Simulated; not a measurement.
## Si3N4 (P6_3/m): Zn_Si, q = 0

One charge state (0) of a substitutional impurity in Si3N4 (P6_3/m), run in a cell of 126 host atoms with 1 Si taken out and 1 Zn put in.

Program: an electronic-structure code. Level of theory: plane-wave PAW DFT, PBEsol; relaxation and single points of a defect supercell. Results are calculated unless marked as measured.

## Step 1: The starting structure

The cell holds 126 atoms: 53 Si, 72 N and 1 Zn. Cell: a = 13.206 Å, b = 13.206 Å, c = 8.731 Å, α = 90.0°, β = 90.0°, γ = 120.0°. It derives from Si3N4 (space group P6_3/m). Nearest the centre at fractional (0.353, 0.473, 0.583): Zn44 at 0.00 Å, N62 at 1.73 Å, N113 at 1.74 Å, N71 at 1.74 Å, N67 at 1.74 Å, Si86 at 2.91 Å, Si2 at 2.91 Å, Si56 at 3.00 Å.

The host's dielectric constants go in as inputs: (4.29, 4.29, 4.37) for the electrons alone, (8.29, 8.29, 8.25) with the ions, from a response run on this crystal (DFPT, PBEsol) at that run's own cell.

The cell's shortest repeat is 8.7 Å.

## Step 2: Geometry, PBEsol

Random displacements of about 0.05 Å break the site symmetry at the start, so that the relaxation can reach a distorted minimum if there is one. Forces are taken at one point at (¼, ¼, ¼).

A first try with fixed occupations did not converge (100 cycles in all, 2.4 min). This run has a Fermi–Dirac width of 0.01 eV.

Input file q0.relax_smeared/input.yaml:

```yaml
crystal:
  lattice:
    - [11.43668588, 6.60297367, 0.0]
    - [-11.43668588, 6.60297367, 0.0]
    - [0.0, 0.0, 2.91025578]
  atoms:
    - { symbol: Si, position: [0.01950046, 0.80655545, 0.75] }
    - { symbol: Si, position: [0.3528338, 0.47322211, 0.75] }
    - { symbol: Si, position: [0.68616713, 0.13988878, 0.75] }
    - { symbol: Si, position: [0.21294502, 0.01950046, 0.25] }
    - { symbol: Si, position: [0.54627835, 0.68616713, 0.25] }
    - { symbol: Si, position: [0.87961168, 0.3528338, 0.25] }
    - { symbol: Si, position: [0.13988878, 0.45372165, 0.25] }
    - { symbol: Si, position: [0.47322211, 0.12038832, 0.25] }
    - { symbol: Si, position: [0.80655545, 0.78705498, 0.25] }
    - { symbol: Si, position: [0.19344455, 0.21294502, 0.75] }
    - { symbol: Si, position: [0.52677789, 0.87961168, 0.75] }
    - { symbol: Si, position: [0.86011122, 0.54627835, 0.75] }
    - { symbol: Si, position: [0.12038832, 0.6471662, 0.75] }
    - { symbol: Si, position: [0.45372165, 0.31383287, 0.75] }
    - { symbol: Si, position: [0.78705498, 0.98049954, 0.75] }
    - { symbol: Si, position: [0.31383287, 0.86011122, 0.25] }
    - { symbol: Si, position: [0.6471662, 0.52677789, 0.25] }
    - { symbol: Si, position: [0.98049954, 0.19344455, 0.25] }
    - { symbol: "N", position: [0.0, 0.66666667, 0.75] }
    - { symbol: "N", position: [0.33333333, 0.33333333, 0.75] }
    - { symbol: "N", position: [0.66666667, 0.0, 0.75] }
    - { symbol: "N", position: [0.0, 0.33333333, 0.25] }
    - { symbol: "N", position: [0.33333333, 0.0, 0.25] }
    - { symbol: "N", position: [0.66666667, 0.66666667, 0.25] }
    - { symbol: "N", position: [0.21345843, 0.45653274, 0.75] }
    - { symbol: "N", position: [0.54679176, 0.12319941, 0.75] }
    - { symbol: "N", position: [0.8801251, 0.78986608, 0.75] }
    - { symbol: "N", position: [0.09025902, 0.8801251, 0.25] }
    - { symbol: "N", position: [0.42359235, 0.54679176, 0.25] }
    - { symbol: "N", position: [0.75692569, 0.21345843, 0.25] }
    - { symbol: "N", position: [0.12319941, 0.57640765, 0.25] }
    - { symbol: "N", position: [0.45653274, 0.24307431, 0.25] }
    - { symbol: "N", position: [0.78986608, 0.90974098, 0.25] }
    - { symbol: "N", position: [0.21013392, 0.09025902, 0.75] }
    - { symbol: "N", position: [0.54346726, 0.75692569, 0.75] }
    - { symbol: "N", position: [0.87680059, 0.42359235, 0.75] }
    - { symbol: "N", position: [0.1198749, 0.21013392, 0.25] }
    - { symbol: "N", position: [0.45320824, 0.87680059, 0.25] }
    - { symbol: "N", position: [0.78654157, 0.54346726, 0.25] }
    - { symbol: "N", position: [0.24307431, 0.78654157, 0.75] }
    - { symbol: "N", position: [0.57640765, 0.45320824, 0.75] }
    - { symbol: "N", position: [0.90974098, 0.1198749, 0.75] }
  supercell: [1, 1, 3]
  defects: [{ substitution: { at: 43, symbol: Zn } }]
basis:
  ecutwfc: 420
  xc_grid: 2
hamiltonian:
  xc: pbesol
  pseudopotentials: { kind: paw, paw: { folder: soft_1 }, xc_functional: pbe }
kpoints:
  mp_grid: { grid: [1, 1, 1], shift: [0.25, 0.25, 0.25] }
scf:
  occupations: { method: fermi_dirac, width: 0.01 }
  max_iter: 100
output:
  forces: true
  charged_corrections: { epsilon: [4.29, 4.29, 4.37], static_epsilon: [8.29, 8.29, 8.25] }
relax:
  f_tol: 0.02
  max_steps: 80
  random_displacement: { amplitude: 0.05, seed: 6181 }
checkpoint:
  write: "../q0.relax_smeared.run"
  compress: false
  write_wavefunctions: true
  write_every: 100000
```

Command:

```console
> dft run input.yaml --threads 4 --pin off --max-ram 15073MiB --backend cpu --events-out ev --progress --plain --runs-dir out
```

Numbers of over 12 decimals in the logs are rounded to 6 here.

Log:

```text
[... repeated set-up lines and file paths are left out, and long positions are rounded to six places ...]
Engine: dft, aarch64-unknown-linux-gnu
Pseudopotentials: kind: paw
Pseudopotential: Si, paw, valence charge 4, recommended cutoff 420 eV (normal), soft_1/Si.paw
Pseudopotential: N, paw, valence charge 5, recommended cutoff 420 eV (normal), soft_1/N.paw
Pseudopotential: Zn, paw, valence charge 12, recommended cutoff 420 eV (normal), soft_1/Zn.paw
Functional definition: PBEsol
  exchange = pbesol_x
  correlation = pbesol_c
Crystal: 126 atoms, lattice volume = 1318.628 Å³
Basis set: ecut = 420 eV, 25805 PW (Γ), exchange–correlation on 180×180×120 points (8 copies of the dense FFT grid, shifted against one another)
Bands: 418, of which v1, the nominal top of the filled ones, is band 292 counted from 1 (291 counted from 0)
Symmetry: 1 space group operations
k-points: 1
Non-local potential: Si, projectors of the file, l = 0: 2, l = 1: 2, l = 2: 1
Non-local potential: N, projectors of the file, l = 0: 2, l = 1: 2, l = 2: 1
Non-local potential: Zn, projectors of the file, l = 0: 2, l = 1: 2, l = 2: 3, l = 3: 1
PAW form: soft (Blöchl's): semilocal exchange-correlation on the pseudo side does not see the compensation charge
PAW frozen core: Si, regenerated for the run's functional, and the local potential with it (the file was generated under x = pbe(κ = 0.804, μ = 0.219515), c = pbe(β = 0.066725))
PAW frozen core: N, regenerated for the run's functional, and the local potential with it (the file was generated under x = pbe(κ = 0.804, μ = 0.219515), c = pbe(β = 0.066725))
PAW frozen core: Zn, regenerated for the run's functional, and the local potential with it (the file was generated under x = pbe(κ = 0.804, μ = 0.219515), c = pbe(β = 0.066725))
PAW one-centre angular grid: Si, 110 points (default); XC on 64 Gauss nodes
PAW one-centre angular grid: N, 110 points (default); XC on 64 Gauss nodes
PAW one-centre angular grid: Zn, 590 points (default); XC on 64 Gauss nodes
Initial density: superposition of atomic densities (chi_scale 0.1, normalization cell, long waves kept (reshape's long-wave potential 0.31 eV rms))
Initial wavefunctions: pseudopotential atomic-orbital guess
Functional: x = pbesol(κ = 0.804, μ = 0.123457), c = pbesol(β = 0.046)
SCF iter   1: F=—  HF=-63707.319616 eV  |F-HF|=—  |Δ(HF+E_count)|=         —  Δρ=1.48e-1  dr2=3.16e2  ethr=3.10e-3  ⟨swp⟩=7.0  Hψ=2082  notcnv=0  defer=8
preconditioner: auto → LDOS  [insulator: Δε(μ)=0.088 eV  Ē_g=15.271 eV  σ=0.010 eV  W_gap=0.98  n_scr=282 (ndim 8)  ℏωp=24.7 eV  f_vac=0.010  D(μ)=4.74/eV (n_scr^D=8)  ε∞_Penn≈3.6  β→1.0]
SCF iter   2: F=—  HF=-63740.926669 eV  |F-HF|=—  |Δ(HF+E_count)|=    3.36e1  Δρ=2.73e-1  dr2=1.10e3  ethr=3.10e-3  ⟨swp⟩=6.0  Hψ=1216  notcnv=0  defer=115  recentre
SCF iter   3: F=—  HF=-63613.782069 eV  |F-HF|=—  |Δ(HF+E_count)|=    1.27e2  Δρ=3.32e-2  dr2=1.47e1  ethr=3.10e-3  ⟨swp⟩=4.0  Hψ=1043  notcnv=0  defer=109
SCF iter   4: F=—  HF=-63610.967097 eV  |F-HF|=—  |Δ(HF+E_count)|=    2.81e0  Δρ=1.08e-2  dr2=1.11e0  ethr=2.53e-3  ⟨swp⟩=3.0  Hψ=710  notcnv=0  defer=119
SCF iter   5: F=—  HF=-63611.003612 eV  |F-HF|=—  |Δ(HF+E_count)|=   3.65e-2  Δρ=1.28e-2  dr2=2.00e0  ethr=1.91e-4  ⟨swp⟩=3.0  Hψ=715  notcnv=0  defer=119
SCF iter   6: F=—  HF=-63610.835311 eV  |F-HF|=—  |Δ(HF+E_count)|=   1.68e-1  Δρ=3.09e-3  dr2=1.03e-1  ethr=1.91e-4  ⟨swp⟩=4.0  Hψ=314  notcnv=0  defer=119
SCF iter   7: F=—  HF=-63610.829725 eV  |F-HF|=—  |Δ(HF+E_count)|=   5.59e-3  Δρ=3.19e-3  dr2=1.15e-1  ethr=1.77e-5  ⟨swp⟩=5.0  Hψ=542  notcnv=0  defer=119
SCF iter   8: F=—  HF=-63610.824899 eV  |F-HF|=—  |Δ(HF+E_count)|=   4.83e-3  Δρ=1.36e-3  dr2=2.61e-2  ethr=1.77e-5  ⟨swp⟩=2.0  Hψ=300  notcnv=0  defer=119
SCF iter   9: F=—  HF=-63610.823378 eV  |F-HF|=—  |Δ(HF+E_count)|=   1.52e-3  Δρ=1.10e-3  dr2=1.81e-2  ethr=4.47e-6  ⟨swp⟩=2.0  Hψ=302  notcnv=0  defer=119
SCF iter  10: F=—  HF=-63610.822327 eV  |F-HF|=—  |Δ(HF+E_count)|=   1.05e-3  Δρ=8.28e-4  dr2=1.27e-2  ethr=3.11e-6  ⟨swp⟩=2.0  Hψ=300  notcnv=0  defer=119
SCF iter  11: F=—  HF=-63610.822026 eV  |F-HF|=—  |Δ(HF+E_count)|=   3.01e-4  Δρ=5.98e-4  dr2=6.79e-3  ethr=2.18e-6  ⟨swp⟩=1.0  Hψ=299  notcnv=0  defer=119
SCF iter  12: F=—  HF=-63610.821174 eV  |F-HF|=—  |Δ(HF+E_count)|=   8.52e-4  Δρ=4.93e-4  dr2=4.02e-3  ethr=1.16e-6  ⟨swp⟩=2.0  Hψ=419  notcnv=0  defer=119
SCF iter  13: F=—  HF=-63610.820948 eV  |F-HF|=—  |Δ(HF+E_count)|=   2.26e-4  Δρ=3.57e-4  dr2=2.33e-3  ethr=6.88e-7  ⟨swp⟩=2.0  Hψ=302  notcnv=0  defer=119
SCF iter  14: F=—  HF=-63610.820870 eV  |F-HF|=—  |Δ(HF+E_count)|=   7.80e-5  Δρ=1.94e-4  dr2=5.45e-4  ethr=4.00e-7  ⟨swp⟩=1.0  Hψ=299  notcnv=0  defer=119
SCF iter  15: F=—  HF=-63610.820837 eV  |F-HF|=—  |Δ(HF+E_count)|=   3.29e-5  Δρ=1.44e-4  dr2=3.67e-4  ethr=9.33e-8  ⟨swp⟩=2.0  Hψ=321  notcnv=0  defer=119
SCF iter  16: F=—  HF=-63610.820822 eV  |F-HF|=—  |Δ(HF+E_count)|=   1.53e-5  Δρ=1.06e-4  dr2=1.70e-4  ethr=6.28e-8  ⟨swp⟩=1.0  Hψ=299  notcnv=0  defer=119
SCF iter  17: F=—  HF=-63610.820812 eV  |F-HF|=—  |Δ(HF+E_count)|=   1.01e-5  Δρ=8.66e-5  dr2=1.17e-4  ethr=2.91e-8  ⟨swp⟩=2.0  Hψ=300  notcnv=0  defer=119
SCF iter  18: F=—  HF=-63610.820803 eV  |F-HF|=—  |Δ(HF+E_count)|=   8.78e-6  Δρ=6.31e-5  dr2=6.42e-5  ethr=2.00e-8  ⟨swp⟩=2.0  Hψ=302  notcnv=0  defer=119
SCF iter  19: F=—  HF=-63610.820799 eV  |F-HF|=—  |Δ(HF+E_count)|=   3.54e-6  Δρ=5.40e-5  dr2=3.99e-5  ethr=1.10e-8  ⟨swp⟩=2.0  Hψ=320  notcnv=0  defer=119
SCF iter  20: F=—  HF=-63610.820798 eV  |F-HF|=—  |Δ(HF+E_count)|=   1.24e-6  Δρ=4.79e-5  dr2=2.84e-5  ethr=6.84e-9  ⟨swp⟩=1.0  Hψ=299  notcnv=0  defer=119
SCF iter  21: F=—  HF=-63610.820797 eV  |F-HF|=—  |Δ(HF+E_count)|=   9.81e-7  Δρ=5.08e-5  dr2=2.82e-5  ethr=4.86e-9  ⟨swp⟩=2.0  Hψ=300  notcnv=0  defer=119
SCF iter  22: F=—  HF=-63610.820795 eV  |F-HF|=—  |Δ(HF+E_count)|=   1.80e-6  Δρ=3.52e-5  dr2=1.47e-5  ethr=4.83e-9  ⟨swp⟩=1.0  Hψ=299  notcnv=0  defer=119
SCF iter  23: F=—  HF=-63610.820795 eV  |F-HF|=—  |Δ(HF+E_count)|=   4.57e-7  Δρ=3.62e-5  dr2=1.27e-5  ethr=1.71e-9  ⟨swp⟩=4.0  Hψ=1148  notcnv=0
SCF iter  24: F=-63610.820789 eV  HF=-63610.820794 eV  |F-HF|=4.83e-6  |Δ(HF+E_count)|=   7.23e-7  Δρ=2.04e-5  dr2=5.31e-6  ethr=1.71e-9  ⟨swp⟩=2.0  Hψ=1014  notcnv=0
SCF 1 converged in 24 iterations: F = -63610.820789 eV  dr2 = 5.31e-6
  greatest PAW one-centre occupation: 0.988 electrons in one spin orbital (limit 2), on the Zn atom at site 43 (counted from 0), in its partial waves of l = 2
relax step   1: F+E_penalty+E_count = -63610.82078942 eV  Δ(F+E_penalty+E_count) = +0.000e0 eV  max|allowed force component| = 5.945e0 eV/Å  Δτ_max = 0.0000 Å  (24 SCF iters, dr2 threshold 1.00e-5 eV, accepted)
[... the SCF cycles and remarks between the steps are left out from here to the last step ...]
relax step   2: F+E_penalty+E_count = -63614.96424296 eV  Δ(F+E_penalty+E_count) = -4.143e0 eV  max|allowed force component| = 3.290e0 eV/Å  Δτ_max = 0.0923 Å  (15 SCF iters, dr2 threshold 1.00e-4 eV, accepted)
relax step   3: F+E_penalty+E_count = -63617.30412161 eV  Δ(F+E_penalty+E_count) = -2.340e0 eV  max|allowed force component| = 3.438e-1 eV/Å  Δτ_max = 0.1232 Å  (9 SCF iters, dr2 threshold 1.00e-4 eV, accepted)
relax step   4: F+E_penalty+E_count = -63617.32103436 eV  Δ(F+E_penalty+E_count) = -1.691e-2 eV  max|allowed force component| = 2.710e-1 eV/Å  Δτ_max = 0.0414 Å  (9 SCF iters, dr2 threshold 7.39e-6 eV, accepted)
relax step   5: F+E_penalty+E_count = -63617.36093022 eV  Δ(F+E_penalty+E_count) = -3.990e-2 eV  max|allowed force component| = 3.734e-2 eV/Å  Δτ_max = 0.0192 Å  (9 SCF iters, dr2 threshold 4.59e-6 eV, accepted)
SCF iter   1: F=—  HF=-63617.362225 eV  |F-HF|=—  |Δ(HF+E_count)|=         —  Δρ=4.32e-4  dr2=4.74e-3  ethr=7.99e-7  ⟨swp⟩=4.0  Hψ=976  notcnv=0  defer=120
SCF iter   2: F=—  HF=-63617.362091 eV  |F-HF|=—  |Δ(HF+E_count)|=   1.34e-4  Δρ=3.90e-4  dr2=3.21e-3  ethr=7.99e-7  ⟨swp⟩=1.0  Hψ=481  notcnv=0  defer=120
SCF iter   3: F=—  HF=-63617.362031 eV  |F-HF|=—  |Δ(HF+E_count)|=   5.96e-5  Δρ=7.32e-5  dr2=1.12e-4  ethr=5.50e-7  ⟨swp⟩=1.0  Hψ=298  notcnv=0  defer=120
SCF iter   4: F=—  HF=-63617.362030 eV  |F-HF|=—  |Δ(HF+E_count)|=   1.80e-6  Δρ=3.59e-5  dr2=2.55e-5  ethr=1.92e-8  ⟨swp⟩=2.0  Hψ=299  notcnv=0  defer=120
SCF iter   5: F=—  HF=-63617.361300 eV  |F-HF|=—  |Δ(HF+E_count)|=   7.29e-4  Δρ=2.13e-5  dr2=8.62e-6  ethr=4.36e-9  ⟨swp⟩=3.0  Hψ=647  notcnv=0  defer=120
SCF iter   6: F=—  HF=-63617.361299 eV  |F-HF|=—  |Δ(HF+E_count)|=   7.15e-7  Δρ=1.06e-5  dr2=2.37e-6  ethr=1.48e-9  ⟨swp⟩=3.0  Hψ=552  notcnv=0  defer=120
SCF iter   7: F=—  HF=-63617.361299 eV  |F-HF|=—  |Δ(HF+E_count)|=   2.23e-7  Δρ=5.82e-6  dr2=7.92e-7  ethr=4.06e-10  ⟨swp⟩=2.0  Hψ=521  notcnv=0  defer=120
SCF iter   8: F=—  HF=-63617.361299 eV  |F-HF|=—  |Δ(HF+E_count)|=   4.16e-8  Δρ=2.70e-6  dr2=1.46e-7  ethr=1.36e-10  ⟨swp⟩=1.0  Hψ=298  notcnv=0  defer=120
SCF iter   9: F=-63617.361299 eV  HF=-63617.361299 eV  |F-HF|=4.78e-8  |Δ(HF+E_count)|=   1.01e-8  Δρ=1.71e-6  dr2=5.49e-8  ethr=1.71e-11  ⟨swp⟩=4.0  Hψ=1083  notcnv=0
SCF 6 converged in 9 iterations: F = -63617.361299 eV  dr2 = 5.49e-8
relax step   6: F+E_penalty+E_count = -63617.36129901 eV  Δ(F+E_penalty+E_count) = -3.688e-4 eV  max|allowed force component| = 1.982e-2 eV/Å  Δτ_max = 0.0023 Å  (9 SCF iters, accepted)
NSCF: frozen V_eff on 1 k-points
the band table was solved once a step of the walk had ended and its energy, with any forces and stress, was formed, with the checks that follow a solve (2020 applications of the Hamiltonian). They found nothing against the state; [...]
SCF converged after 9 iterations
Free energy (F): -63617.361299 eV
Harris-Foulkes:  -63617.361299 eV  (|F-HF|=4.78e-8)
Internal energy: -63617.349915 eV  (E = F + TS)
E sigma→0 (E₀):  -63617.355607 eV
Entropy (-TS):   -0.011384 eV (-0.090 meV/atom)
Fermi energy:    7.957837 eV
--- Per-component energies (eV) ---
  E_band       = 511.616305
  E_kinetic    = 12058.063612
  E_local      = -20644.689157  (includes V_loc(G=0)·N_el)
  E_nonlocal   = 4477.045126
  E_hartree    = 7385.627362
  E_xc         = -7395.981994
  E_vxc        = -8135.089139  (∫ρ·V_xc dr)
  E_paw        = -37156.877088  (= ΣΔE_a)
  E_vpaw       = -2015.033662  (= ΣTr[D̂ρ^β])
  E_aug_tail   = 0.064294  (compensation charges beyond the density's cutoff)
  E_ewald      = -22345.095258
  E_core_change = 4.493188  (= ΣΔE_core)
  E_smearing   = -0.011384  (= −TS)
  E_closure    = 0.000000  (closes the sum)
  Σ components = -63617.361299   (vs F -63617.361299, Δ=0.00e0)
--- Forces (eV/Å), atoms counted from 1 ---
  atom   1  Si     0.00112065    -0.00161920    -0.00078017
  atom   2  Si     0.00744941     0.00417679    -0.00149145
  [... 41 atoms left out ...]
  atom  44  Zn     0.01981897     0.00629808     0.00390306
  [... 7 atoms left out ...]
  atom  52  Si    -0.00192865     0.00280955     0.00298262
  [... 3 atoms left out ...]
  atom  56  Si    -0.00161519     0.00102025    -0.00333942
  [... 5 atoms left out ...]
  atom  62  N      0.00283945    -0.00042494     0.00191843
  [... 4 atoms left out ...]
  atom  67  N     -0.00842519    -0.00528648     0.00036290
  [... 3 atoms left out ...]
  atom  71  N     -0.01021676     0.00315144     0.00107343
  [... 14 atoms left out ...]
  atom  86  Si    -0.00419738     0.00009095     0.00100475
  [... 2 atoms left out ...]
  atom  89  Si    -0.00571420    -0.00554681     0.00221279
  [... 23 atoms left out ...]
  atom 113  N     -0.00592299     0.00572641     0.00008084
  [... 13 atoms left out ...]
  max |Σ_I F_I| component: 3.18e-5 eV/Å
--- Band table (eV) ---
  k-point 0: bands = ["-9.8729", "-9.7342", "-9.6248", "-9.2368", [... 410 left out ...] "17.1509", "17.2015", "17.2163", "17.2297"]
--- Relaxed structure (6 steps of the walk, 6 accepted, 0 SCFs on fresh bases) ---
  F+E_penalty+E_count = -63617.36129901 eV   max|allowed force component| = 1.982e-2 eV/Å
  atoms:
    - { symbol: Si, position: [0.019234, 0.806179, 0.249806] }
    - { symbol: Si, position: [0.352993, 0.475890, 0.250593] }
    [... 41 atoms left out ...]
    - { symbol: Zn, position: [0.354940, 0.474945, 0.583768] }
    [... 7 atoms left out ...]
    - { symbol: Si, position: [0.191426, 0.207968, 0.583970] }
    [... 3 atoms left out ...]
    - { symbol: Si, position: [0.455589, 0.311966, 0.584326] }
    [... 5 atoms left out ...]
    - { symbol: N, position: [0.331353, 0.319639, 0.583364] }
    [... 4 atoms left out ...]
    - { symbol: N, position: [0.198674, 0.449923, 0.583719] }
    [... 3 atoms left out ...]
    - { symbol: N, position: [0.432064, 0.553113, 0.401271] }
    [... 14 atoms left out ...]
    - { symbol: Si, position: [0.353005, 0.475615, 0.917052] }
    [... 2 atoms left out ...]
    - { symbol: Si, position: [0.548639, 0.688421, 0.752945] }
    [... 23 atoms left out ...]
    - { symbol: N, position: [0.432155, 0.552878, 0.766376] }
    [... 13 atoms left out ...]
```

The job ended after 4.4 min (4 threads of Arm Neoverse V1, shared host; peak memory 3.1 GiB).

The steps of the relaxation:

```
step  energy less that of the first step (eV)  largest force component (eV/Å)
   1                                   0.0000                          5.9451
   2                                  -4.1435                          3.2898
   3                                  -6.4833                          0.3438
   4                                  -6.5002                          0.2710
   5                                  -6.5401                          0.0373
   6                                  -6.5405                          0.0198
```

The atoms that moved most (Å, from the sites as typed, ahead of the random displacement, the mean shift of all atoms taken out):

```
atom      dx      dy      dz  length
 N71   0.025   0.098  -0.140   0.173
N113   0.029   0.097   0.137   0.171
 N62   0.134  -0.103  -0.005   0.169
 N67  -0.093  -0.141  -0.002   0.169
 N76   0.010  -0.097   0.000   0.097
 N35   0.005   0.076  -0.020   0.079
N119   0.006   0.076   0.015   0.077
 N64  -0.022  -0.030  -0.049   0.061
```

The largest force component ends at 0.0198 eV/Å, within the tolerance of 0.02 eV/Å. The energy fell by 6.54 eV, counted from the randomly displaced start.

Neighbours of Zn44 at the end:

```
atom  distance (Å)
 N71         1.895
N113         1.895
 N62         1.914
 N67         1.920
 Si2         2.909
Si86         2.910
Si56         3.043
Si89         3.076
Si47         3.078
Si52         3.079
 N83         3.093
Si49         3.111
Si91         3.111
```

(Part 1 of 2 ends here.)

[Logs are printed without paths, hosts, clocks, repeated set-up lines and the standing remarks that a program may print on its own settings, such as how far it seeks lower states.]

[Hosts, paths, dates, database ids (printed as entryN), source tags and the programs' standing remarks are cut or masked in the printed files.]

[A defect's name tells the site on which it was built; relaxed atoms can leave that site.]

[For some hosts the program warned that the k-mesh of the response run may be too coarse for force constants and the static dielectric constant; such warnings are not shown here.]
